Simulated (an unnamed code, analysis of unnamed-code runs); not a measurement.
# monolayer ReS2 with I_S-As_Re, part 3 of 3

Question: what does I_S-As_Re cost in monolayer ReS2, which spin state does it take, and where do its states lie against the vacuum level? Model: a cell of 48 host atoms with 1 S and 1 Re taken out and 1 I and 1 As put in, with vacuum above and below.

unnamed code; plane-wave PAW DFT, PBE, LDA and PBEsol; supercells relaxed in a periodic cell with vacuum, the primitive cell and the final single points with the Coulomb interaction cut along the normal.

So far. Step 4 (Band edges against the vacuum level): The band edges were searched for over the zone, on the density of this mesh. The valence top lies 5.81 eV and the conduction bottom 4.39 eV below the vacuum level: a gap of 1.42 eV. Step 5 (Relaxing the neutral defect): With the common shift of the atoms taken out, the largest displacement is 0.74 Å, and the sheet with its defect is 0.77 Å thicker than the perfect one.

## (6) Energies and states on the vacuum scale

Level of this step: plane-wave PAW DFT, PBE, Coulomb cut-off along the normal; single point of a defect in a monolayer on the structure relaxed with PBE (unnamed code).

Single points with the cut-off give energies without the images along the normal, and levels against the vacuum; the images in the plane remain.

The cell differs from the one that the last finished run ended in (c 17.000 → 34.000 Å).

The input, q0_M1.point.pbe/input.yaml:

```yaml
crystal:
  lattice:
    - [13.02102225, 0.0068355, 0.0]
    - [-6.1859343, 11.21900242, 0.0]
    - [0.0, 0.0, 34.0]
  atoms:
    - { symbol: Re, position: [-0.00354118, -0.00194607, 0.50103447] }
    - { symbol: Re, position: [0.18929413, 0.43951761, 0.50062489] }
[... 12 atom lines left out ...]
    - { symbol: Re, position: [0.49116764, 0.71823991, 0.4948828] }
[... 21 atom lines left out ...]
    - { symbol: Re, position: [0.4975443, 0.4947699, 0.49551743] }
[... 2 atom lines left out ...]
    - { symbol: As, position: [0.72457282, 0.71671244, 0.50911401] }
    - { symbol: S, position: [0.80085889, 0.62263518, 0.46677642] }
    - { symbol: S, position: [0.80017262, 0.8903446, 0.46640834] }
[... 3 atom lines left out ...]
    - { symbol: I, position: [0.55480077, 0.63729949, 0.42718509] }
[... 1 atom line left out ...]
    - { symbol: S, position: [0.54361888, 0.8870993, 0.45205131] }
  periodic: [true, true, false]
basis:
  ecutwfc: 420
  xc_grid: 2
hamiltonian:
  xc: pbe
kpoints:
  mp_grid: { grid: [1, 1, 1] }
magnetization:
  spin_polarized: true
  initial_magnetization: 1
  spin_locking: { lock_magnetization: hard }
scf:
  occupations: { method: fixed }
  max_iter: 80
output:
  forces: true
  eigenvalues: true
  eigenstates: { localisation: true }
  populations: true
  band_densities: [{ bands: [v1, v1] }, { bands: [c1, c1] }]
  write_density: true
  write_potential: true
  volumetric_format: npy
checkpoint:
  write: "../q0_M1.point.pbe.run"
  compress: false
  write_wavefunctions: false
  write_every: 100000
```

Command:

```
$ dft run input.yaml --threads 4 --pin off --max-ram 9420MiB --backend cpu --events-out ev --progress --plain --runs-dir out
```

Numbers of over 12 decimals in the logs are rounded to 6 here.

What it wrote:

```text
[...]
Crystal: 48 atoms, lattice volume = 4968.256 Å³
Basis set: ecut = 420 eV, 97055 PW (Γ), exchange–correlation on 180×180×480 points (8 copies of the dense FFT grid, shifted against one another)
Bands: 270, of which v1, the nominal top of the filled ones, is band 222 counted from 1 (221 counted from 0)
Symmetry: 1 space group operations
[...]
k-points: 1
[...]
Starting moments: Σ|m| = 1 μB on 48 of 48 sites
[...]
SCF iter   1: F=—  HF=-203382.354127 eV  |F-HF|=—  |Δ(HF+E_count)|=         —  Δρ=9.77e-3 (↑9.74e-3 ↓9.77e-3)  dr2=1.92e1  dr2_m=8.64e-2  M=1.000 μB ∫|m|=1.017 μB  β_m=0.30  ethr=3.10e-3  ⟨swp⟩=8.0  Hψ=2828  notcnv=0  defer=92
[...]
SCF iter  27: F=-203377.094391 eV  HF=-203377.094391 eV  |F-HF|=1.54e-9  |Δ(HF+E_count)|=  6.69e-10  Δρ=1.09e-7 (↑1.09e-7 ↓9.32e-8)  dr2=2.10e-9  dr2_m=2.34e-10  M=1.000 μB ∫|m|=1.370 μB  ethr=1.67e-12  ⟨swp⟩=9.5  Hψ=3180  notcnv=0
SCF 1 converged in 27 iterations: F = -203377.094391 eV  dr2 = 2.10e-9
[...]
WARN: The output density's exchange-correlation potential varies sharply where the density is thin. Do not read a vacuum level from v_tot or v_xc, or from such a field of the output density. [...]
SCF converged after 27 iterations
[...]
Magnetization: 1.0000 μB (222.0000 up, 221.0000 down)
Absolute magnetization: 1.3718 μB (∫|ρ↑−ρ↓|, with the PAW one-centre terms)
[...]
Per-site moments (μB) at R_I (Å): [(0.000743764, 0.960019), (0.00110364, 0.960174), (0.00386243, 0.971826), [... 45 left out ...]
Free energy (F): -203377.094391 eV
[...]
Internal energy: -203377.094391 eV  (E = F + TS)
E sigma→0 (E₀):  -203377.094391 eV
Fermi energy:    -5.141000 (↑ -5.141000, ↓ -5.359618) eV
[...]
--- Forces (eV/Å), atoms counted from 1 ---
  atom   1  Re    -0.00073158     0.00213343    -0.00142137
  atom   2  Re    -0.00209126    -0.00065121    -0.00221804
  [... 12 atoms left out ...]
  atom  15  Re    -0.00379921    -0.00149479     0.00017585
  [... 21 atoms left out ...]
  atom  37  Re    -0.00354118    -0.00586276    -0.00168929
  atom  38  Re     0.00270830    -0.00210884     0.00114499
  [... 1 atom left out ...]
  atom  40  As     0.00456218    -0.00198999     0.00434825
  atom  41  S      0.00188951     0.00019128    -0.00201985
  atom  42  S      0.00183724    -0.00193290    -0.00178101
  [... 1 atom left out ...]
  atom  44  S      0.00110115     0.00007978    -0.00153446
  [... 1 atom left out ...]
  atom  46  I      0.00077244     0.00084245     0.00112971
  atom  47  S     -0.00071046     0.00049770    -0.00062407
  atom  48  S     -0.00149237     0.00000908    -0.00035384
  max |Σ_I F_I| component: 1.01e-6 eV/Å
--- Band table (eV) ---
[...]
° read free of the cell's end (the report's vacuum.weakly_bound_levels)
--- Löwdin populations: 48 sites ---
  site symbol       q [e]    m [muB]
     0     Re     14.4765     0.0014
     1     Re     14.4635     0.0015
  [... 12 atoms left out ...]
    14     Re     14.5013     0.3961
  [... 21 atoms left out ...]
    36     Re     14.5108     0.4425
    37     Re     14.4589    -0.0617
  [... 1 atom left out ...]
    39     As     14.5133    -0.0065
    40      S      6.2140     0.0035
    41      S      6.2153    -0.0034
  [... 1 atom left out ...]
    43      S      6.1168     0.0311
  [... 1 atom left out ...]
    45      I     16.9720     0.0022
    46      S      6.0906     0.0561
    47      S      6.1088    -0.0054
  spilling = 0.008845 (of n_electrons = 443.000000)
--- Band densities, each state counted as filled ---
  window                                       electrons  max residual (eV)  cut levels
  bands: [v1, v1]                    1.000000 + 1.000000             1.9e-4           0
  bands: [c1, c1]                    1.000000 + 1.000000             2.2e-4           0
```

Elapsed: 3.9 min, on 4 threads of Arm Neoverse V2, shared host; peak memory 7.5 GiB; 16 min of CPU time.

With the cut-off the largest force on the relaxed structure is 0.010 eV/Å, so the structure stays at rest.

States next to the filling edge at the first k-point, on the run's own zero (eigenstates.tsv). The participation number counts the atoms that a state is spread over, of 48; bands count from 0.

```tsv
spin	band	energy (eV)	occupation	participation	largest share on	share
down	215	-6.051	1.00	24.6	Re4	0.09
down	216	-5.995	1.00	35.2	Re2	0.06
down	217	-5.898	1.00	28.7	Re28	0.07
down	218	-5.854	1.00	36.0	Re13	0.05
down	219	-5.679	1.00	20.6	Re38	0.14
down	220	-5.360	1.00	12.2	I46	0.15
down	221	-4.737	0.00	7.5	Re37	0.30
down	222	-4.537	0.00	10.8	Re38	0.21
down	223	-4.292	0.00	25.7	Re14	0.07
down	224	-4.062	0.00	9.1	Re37	0.21
down	225	-4.003	0.00	20.1	Re14	0.11
up	216	-6.009	1.00	35.6	Re2	0.05
up	217	-5.915	1.00	30.4	Re28	0.07
up	218	-5.866	1.00	36.1	Re13	0.05
up	219	-5.697	1.00	23.4	Re38	0.10
up	220	-5.511	1.00	13.7	I46	0.14
up	221	-5.141	1.00	6.5	Re37	0.28
up	222	-4.588	0.00	11.1	Re38	0.24
up	223	-4.308	0.00	26.0	Re14	0.07
up	224	-4.167	0.00	6.7	Re37	0.25
up	225	-4.026	0.00	19.7	Re14	0.11
up	226	-3.964	0.00	27.6	Re14	0.07
```

Under PBE at the zone centre alone, the highest filled state is spin up, spread over 6 of 48 atoms, and the lowest empty one, 0.40 eV above it, is spin down, spread over 8 of 48 atoms.

Valence electrons by atom (Löwdin), nearest atoms first, with the excess over far atoms of the same element, which can also hold differences between inequivalent host sites (the log counts sites from 0):

```tsv
atom	distance from the centre (Å)	electrons	excess
As40	1.59	14.513	-
I46	1.84	16.972	-
Re15	2.18	14.501	0.032
Re37	2.33	14.511	0.042
S42	2.49	6.215	0.104
S41	2.69	6.214	0.103
S47	2.90	6.091	-0.021
S44	3.12	6.117	0.005
```

The largest moments in the atoms' spheres: Re37 0.31, Re15 0.28, Re38 -0.04, S47 0.03, S44 0.02, S17 0.02 μB.

Spin density in the ca plane at fractional y = 0.685, through the centre, with atoms of Re and S and As within 0.45 Å of it.

Values in units of 1e-2 e/Å³, 13 rows by 16 columns, each cell a mean:
```
 0.0  0.0  0.0  0.0  0.0  0.0  0.0  0.0  0.0  0.0  0.0  0.0  0.0  0.0  0.0  0.0
 0.0  0.0  0.0  0.0  0.0  0.0  0.0  0.0  0.1  0.0  0.0  0.0  0.0  0.0  0.0  0.0
 0.0  0.0  0.0  0.0  0.0  0.0  0.0  0.0  0.0  0.2  0.1  0.0  0.0  0.0  0.0  0.0
 0.0  0.0  0.0  0.0  0.0  0.0  0.0  0.0 -0.1  0.4  0.4  0.0  0.0  0.0  0.0  0.0
 0.0  0.0  0.0  0.0  0.0  0.0  0.1  0.0 -0.4 -0.2  0.0  0.0  0.0  0.0  0.0  0.0
 0.0  0.0  0.0  0.0  0.0  0.0  0.0 -0.1  1.7  1.4  0.0  0.0  0.0  0.0  0.0  0.0
 0.0  0.0  0.0  0.0  0.0  0.0 -0.1  1.3  8.0  1.8  0.1  0.0  0.0  0.0  0.0  0.0
 0.0  0.0  0.0  0.0  0.0  0.0  0.0  0.7  3.4  4.0  0.0  0.0  0.0  0.0  0.0  0.0
 0.0  0.0  0.0  0.0  0.0  0.0  0.0  0.0  0.1  0.1  0.0  0.0  0.0  0.0  0.0  0.0
 0.0  0.0  0.0  0.0  0.0  0.0  0.0  0.0  0.5  0.1  0.0  0.0  0.0  0.0  0.0  0.0
 0.0  0.0  0.0  0.0  0.0  0.0  0.0  0.0  0.1  0.1  0.0  0.0  0.0  0.0  0.0  0.0
 0.0  0.0  0.0  0.0  0.0  0.0  0.0  0.0  0.0  0.0  0.0  0.0  0.0  0.0  0.0  0.0
 0.0  0.0  0.0  0.0  0.0  0.0  0.0  0.0  0.0  0.0  0.0  0.0  0.0  0.0  0.0  0.0
```
Columns run along c (16.0 Å, from fractional 0.24 to 0.71 of the cell), rows up along a (13.0 Å). Atoms in or near the plane, at fractional coordinates: Re at (0.49, 0.49), Re at (0.50, 0.20), S at (0.45, 0.06), Re at (0.50, 0.99), As at (0.51, 0.72).

Valence density in the ca plane at fractional y = 0.685, through the centre, with atoms of Re and S and As within 0.45 Å of it. It is the smooth field of the valence electrons, not physical close to the nuclei.

Ten steps, logarithmic in the rise over the least value, from '0' (0.00 × 1e0 e/Å³) to '9' (9.04 × 1e0 e/Å³), each cell a mean:
```
00000000000000000011224799853210000000000000
00000000000000000001123577642110000000000000
00000000000000000012334433322110000000000000
00000000000000000013455432211110000000000000
00000000000000000013445433221110000000000000
00000000000000000011233456542110000000000000
00000000000000000011112479963210000000000000
00000000000000011222112368853210000000000000
00000000000000123444322234332211000000000000
00000000000000235776432222222211000000000000
00000000000000135776433344322211000000000000
00000000000000123444335787532110000000000000
00000000000000011222236898632110000000000000
00000000000000000011234676532110000000000000
00000000000000000012344443222100000000000000
00000000000000000023455432221100000000000000
00000000000000000023455432221100000000000000
00000000000000000012344444322110000000000000
00000000000000000001224677643211000000000000
00000000000000000012234788743211000000000000
00000000000000000234444566532221000000000000
00000000000000001345554444332221100000000000
00000000000000001345554445432221100000000000
00000000000000000123444688743211000000000000
```
Columns run along c (16.0 Å, from fractional 0.24 to 0.71 of the cell), rows up along a (13.0 Å). Atoms in or near the plane, at fractional coordinates: Re at (0.49, 0.49), Re at (0.50, 0.20), S at (0.45, 0.06), Re at (0.50, 0.99), As at (0.51, 0.72).

Electrostatic potential energy in the ca plane at fractional y = 0.685, through the centre, with atoms of Re and S and As within 0.45 Å of it. With pseudopotentials it is smooth inside the atoms' cores, unlike the true potential.

Values in eV, 13 rows by 16 columns, each cell a mean:
```
  0   0   0   0   0   0  -1  -3 -27 -34  -7  -1   0   0   0   0
  0   0   0   0   0   0  -1 -10 -12  -8  -3  -1   0   0   0   0
  0   0   0   0   0   0  -1 -13 -15 -10  -4  -1   0   0   0   0
  0   0   0   0   0   0  -1  -2 -14 -12 -11  -1   0   0   0   0
  0   0   0   0  -1  -4 -14  -7  -8 -15  -6  -1   0   0   0   0
  0   0   0   0  -1 -10 -21 -16 -10  -8  -4  -2   0   0   0   0
  0   0   0   0   0  -3 -10  -9 -33 -29  -4  -1   0   0   0   0
  0   0   0   0   0   0  -1  -5 -21 -17  -3   0   0   0   0   0
  0   0   0   0   0   0  -1 -21 -15  -3  -2  -1   0   0   0   0
  0   0   0   0   0   0  -1  -9 -15 -14  -3  -1   0   0   0   0
  0   0   0   0   0   0  -1  -5 -28 -34  -7  -1   0   0   0   0
  0   0   0   0   0   0 -11 -31 -16 -15  -5  -3   0   0   0   0
  0   0   0   0   0   0  -7 -21 -22 -26  -6  -2   0   0   0   0
```
Columns run along c (16.0 Å, from fractional 0.24 to 0.71 of the cell; values clipped at the 3rd and 97th percentile), rows up along a (13.0 Å). Atoms in or near the plane, at fractional coordinates: Re at (0.49, 0.49), Re at (0.50, 0.20), S at (0.45, 0.06), Re at (0.50, 0.99), As at (0.51, 0.72).

Formation energy from total energies, with S (S12 rings, Pnnm; not the stable S8 form), I (solid I2 (Cmce)), Re (hcp) and As (grey arsenic (A7)) as references:

```tsv
total moment (μB)	formation energy (eV)
1	4.41
```

At the limits that the elements set: 3.54 eV (Re-rich) and 2.67 eV (S-rich); other compounds of these elements are not counted.

Levels in the gap that spread over about a quarter of the atoms at most (wider ones, and those within about 0.1 eV of an edge, are left out):

```tsv
spin	occupation	above the perfect sheet's valence top (eV)	atoms it spreads over
down	1.00	0.45	12.2
down	0.00	1.07	7.5
down	0.00	1.27	10.8
up	1.00	0.30	13.7
up	1.00	0.67	6.5
up	0.00	1.22	11.1
```

## (7) The same structures under LDA

LDA on the structures relaxed with PBE shows how much of the energy belongs to the functional at a fixed structure; lattice and atoms are not at rest under it.

q0_M1.point.lda/input.yaml, as its differences from q0_M1.point.pbe/input.yaml of step 6:

```diff
@@ -25,3 +25,3 @@
 hamiltonian:
-  xc: pbe
+  xc: lda
 kpoints:
@@ -38,10 +38,4 @@
   eigenvalues: true
-  eigenstates: { localisation: true }
-  populations: true
-  band_densities: [{ bands: [v1, v1] }, { bands: [c1, c1] }]
-  write_density: true
-  write_potential: true
-  volumetric_format: npy
 checkpoint:
-  write: "../q0_M1.point.pbe.run"
+  write: "../q0_M1.point.lda.run"
   compress: false
```

What it wrote:

```text
[...]
Crystal: 48 atoms, lattice volume = 4968.256 Å³
Basis set: ecut = 420 eV, 97055 PW (Γ), exchange–correlation on 180×180×480 points (8 copies of the dense FFT grid, shifted against one another)
Bands: 270, of which v1, the nominal top of the filled ones, is band 222 counted from 1 (221 counted from 0)
Symmetry: 1 space group operations
[...]
k-points: 1
[...]
Starting moments: Σ|m| = 1 μB on 48 of 48 sites
[...]
SCF iter   1: F=—  HF=-198229.915979 eV  |F-HF|=—  |Δ(HF+E_count)|=         —  Δρ=9.20e-3 (↑9.20e-3 ↓9.17e-3)  dr2=1.82e1  dr2_m=8.62e-2  M=1.000 μB ∫|m|=1.015 μB  β_m=0.30  ethr=3.10e-3  ⟨swp⟩=8.0  Hψ=2824  notcnv=0  defer=92
[...]
Internal energy: -198223.866965 eV  (E = F + TS)
E sigma→0 (E₀):  -198223.866965 eV
Fermi energy:    -5.305338 (↑ -5.305338, ↓ -5.617906) eV
[...]
--- Forces (eV/Å), atoms counted from 1 ---
  atom   1  Re     0.08101697     0.15040886     0.00848539
  atom   2  Re    -0.06689028    -0.14947381    -0.01591832
  [... 12 atoms left out ...]
  atom  15  Re    -0.02572818     0.06200431     0.05217868
  [... 21 atoms left out ...]
  atom  37  Re     0.00453408    -0.08519252     0.08208747
  atom  38  Re    -0.14380794    -0.07168782    -0.01438791
  [... 1 atom left out ...]
  atom  40  As     0.02682790     0.00419978     0.02077701
  atom  41  S      0.07223281    -0.09207497     0.46347889
  atom  42  S     -0.07094371     0.09912572     0.47086508
  [... 1 atom left out ...]
  atom  44  S     -0.00752283    -0.11966751    -0.65668984
  [... 1 atom left out ...]
  atom  46  I     -0.08272801    -0.04210793     0.67687963
  atom  47  S     -0.08446963     0.07107921    -0.64604832
  atom  48  S      0.04854605     0.00136161     0.68206883
  max |Σ_I F_I| component: 2.11e-5 eV/Å
--- Band table (eV) ---
[...]
[key lines of the parts left out:]
SCF converged after 23 iterations
Magnetization: 1.0000 μB (222.0000 up, 221.0000 down)
Free energy (F): -198223.866965 eV
```

Run time: 2.3 min. Hardware: 4 threads; peak memory 7.1 GiB.

Formation energy from total energies, with S (S12 rings, Pnnm; not the stable S8 form), I (solid I2 (Cmce)), Re (hcp) and As (grey arsenic (A7)) as references:

```tsv
total moment (μB)	formation energy (eV)
1	4.33
```

At the limits that the elements set: 3.39 eV (Re-rich) and 2.45 eV (S-rich); other compounds of these elements are not counted.

Against PBE the formation energy goes from 4.41 to 4.33 eV.

## (8) The same structures under PBEsol

PBEsol on the structures relaxed with PBE shows how much of the energy belongs to the functional at a fixed structure; lattice and atoms are not at rest under it.

q0_M1.point.pbesol/input.yaml, as its differences from q0_M1.point.lda/input.yaml of step 7:

```diff
@@ -25,3 +25,3 @@
 hamiltonian:
-  xc: lda
+  xc: pbesol
 kpoints:
@@ -39,3 +39,3 @@
 checkpoint:
-  write: "../q0_M1.point.lda.run"
+  write: "../q0_M1.point.pbesol.run"
   compress: false
```

What it wrote:

```text
[...]
Crystal: 48 atoms, lattice volume = 4968.256 Å³
Basis set: ecut = 420 eV, 97055 PW (Γ), exchange–correlation on 180×180×480 points (8 copies of the dense FFT grid, shifted against one another)
Bands: 270, of which v1, the nominal top of the filled ones, is band 222 counted from 1 (221 counted from 0)
Symmetry: 1 space group operations
[...]
k-points: 1
[...]
Starting moments: Σ|m| = 1 μB on 48 of 48 sites
[...]
SCF iter   1: F=—  HF=-200766.797558 eV  |F-HF|=—  |Δ(HF+E_count)|=         —  Δρ=9.40e-3 (↑9.40e-3 ↓9.39e-3)  dr2=1.83e1  dr2_m=8.61e-2  M=1.000 μB ∫|m|=1.016 μB  β_m=0.30  ethr=3.10e-3  ⟨swp⟩=8.0  Hψ=2828  notcnv=0  defer=92
[...]
Fermi energy:    -5.153009 (↑ -5.153009, ↓ -5.404919) eV
[...]
--- Forces (eV/Å), atoms counted from 1 ---
  atom   1  Re     0.05741323     0.09522486    -0.00076338
  atom   2  Re    -0.05162202    -0.09529603    -0.00405560
  [... 12 atoms left out ...]
  atom  15  Re     0.00291853     0.03999276     0.02729663
  [... 21 atoms left out ...]
  atom  37  Re     0.01780791    -0.03654284     0.03308491
  atom  38  Re    -0.09387474    -0.03502250    -0.00396981
  [... 1 atom left out ...]
  atom  40  As    -0.00313498    -0.00268689    -0.00832480
  atom  41  S      0.04411082    -0.06110514     0.29838815
  atom  42  S     -0.04258583     0.04357417     0.30785430
  [... 1 atom left out ...]
  atom  44  S      0.00010648    -0.07329016    -0.39776065
  [... 1 atom left out ...]
  atom  46  I     -0.05071475    -0.02646291     0.45242990
  atom  47  S     -0.04291313     0.03389407    -0.40659065
  atom  48  S      0.02013076    -0.00167024     0.41579654
  max |Σ_I F_I| component: 1.46e-4 eV/Å
--- Band table (eV) ---
[...]
° read free of the cell's end (the report's vacuum.weakly_bound_levels)
[key lines of the parts left out:]
SCF converged after 26 iterations
Magnetization: 1.0000 μB (222.0000 up, 221.0000 down)
Free energy (F): -200761.121433 eV
```

The job ended after 2.6 min (4 threads; peak memory 7.5 GiB).

Formation energy from total energies, with S (S12 rings, Pnnm; not the stable S8 form), I (solid I2 (Cmce)), Re (hcp) and As (grey arsenic (A7)) as references:

```tsv
total moment (μB)	formation energy (eV)
1	4.31
```

At the limits that the elements set: 3.37 eV (Re-rich) and 2.42 eV (S-rich); other compounds of these elements are not counted.

Against PBE the formation energy goes from 4.41 to 4.31 eV.

## (9) Outcome

| Quantity | Value |
| --- | --- |
| valence top of the perfect sheet below vacuum | 5.81 eV |
| gap of the perfect sheet (PBE) | 1.42 eV |
| largest displacement, common shift taken out | 0.74 Å |
| atoms nearest to the centre | As 1.59, I 1.84, Re 2.18, Re 2.33, S 2.49, S 2.69 Å |
| formation energy, elements as references (PBE) | 4.41 eV |
| formation energy, elements as references (LDA) | 4.33 eV |
| formation energy, elements as references (PBEsol) | 4.31 eV |
| moment of the lowest state among those obtained | 1 μB |
| levels over 0.1 eV inside the gap, on about a quarter of the atoms or fewer | 6 |
| further levels over 0.1 eV inside the gap, spread wider | 2 |

**Reading.** Under PBE the neutral defect costs 4.41 eV against the perfect sheet and the elements' reference phases, with the moment held at 1 μB, the only one obtained. 6 localised Kohn–Sham levels lie inside the gap, counting those on about a quarter of the atoms or fewer and clear of the band edges; the highest filled one is 0.67 eV above the valence top; the lowest empty one is 0.35 eV below the conduction bottom. 2 more levels lie inside the gap, spread over more atoms. Across PBE, LDA and PBEsol the formation energy spans 0.10 eV on one structure. Keep in mind: the images lie 12.8 Å apart in the plane; semilocal functionals make the gap too small and spread bound carriers; Kohn–Sham levels are not transition levels, and excitons, strong in sheets, are left out; spin–orbit coupling, which matters for the heavy atoms here, is left out; a free-standing sheet, no substrate.

[Logs are printed without paths, hosts, clocks, repeated set-up lines and the standing remarks that a program may print on its own settings, such as how far it seeks lower states.]

[Hosts, paths, dates, database ids (printed as entryN), source tags and the programs' standing remarks are cut or masked in the printed files.]

[Maps of the electrostatic potential energy from the unnamed code leave out the sawtooth potential of an applied field or a dipole correction, so their vacuum need not be flat.]
